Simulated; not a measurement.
# Bilayer T-ZrS2 in a field along the normal: induced dipole (PBEsol)

A gate puts a field across bilayer T-ZrS2. How large is the induced dipole, and what happens to the gap?

All values are computed: unnamed code, PBEsol, plane waves, no spin–orbit coupling; sawtooth field with a dipole correction, atoms held at their zero-field places, cell area 11.41 Å². The field is the one in the vacuum. Energy changes count from the zero-field run.

| field (V/Å) | dipole (e·Å) | energy change (meV) | gap on the path (eV) |
| --- | --- | --- | --- |
| 0.05 | 0.030 | -0.8 | 0.96 |
| 0.1 | 0.060 | -3.0 | 0.94 |
| 0.2 | 0.120 | -12.0 | 0.89 |
| 0.3 | ? | ? | ? |
| 0.4 | 0.240 | -48.0 | 0.75 |

**Fit.** A least-squares line through the shown values, as rounded, is dipole = 0.000 + 0.6 × field (V/Å); it misses them by 0.000 e·Å at most. The fit misses the rows by 0.000 e·Å on average, and their plain mean by 0.068 e·Å, so the fit does better. The slope is the electronic polarisability of the cell, α = 0.6 e·Å²/V. It also sets the energy, −αF²/2 for a sheet without a dipole of its own: -48.0 meV at 0.4 V/Å. From the weakest to the strongest field the gap on the path changes by -0.21 eV, since the field shifts the levels of one sheet against the other.

**The withheld row.** The prediction is 0.000 + 0.6 × (0.3) = 0.180 e·Å. The run gave dipole 0.180 e·Å, energy change -27.0 meV, gap on the path 0.82 eV. The miss in dipole is +0.000 e·Å, within the scatter of the fitted rows. The mean of the shown rows would have missed by +0.068 e·Å.

Ions don't move, so the lattice part of the screening is missing; semilocal functionals overestimate polarisabilities somewhat.

Wall times in the study that this comes from, which may hold more runs than are used here (ZrS2, 6 atoms, cutoff 420 eV), all on 4 threads of Arm Neoverse V2, shared host:

| run | level | k-mesh | runs | wall time |
| --- | --- | --- | --- | --- |
| relaxation of atoms | PBEsol+D3(BJ) | 6×6×1 | 1 | 2.6 s |
| SCF, states at listed k-points and DOS | PBEsol | 12×12×1 | 1 | 6.5 s |
| SCF and bands | PBEsol | 12×12×1 | 5 | 13 s each |
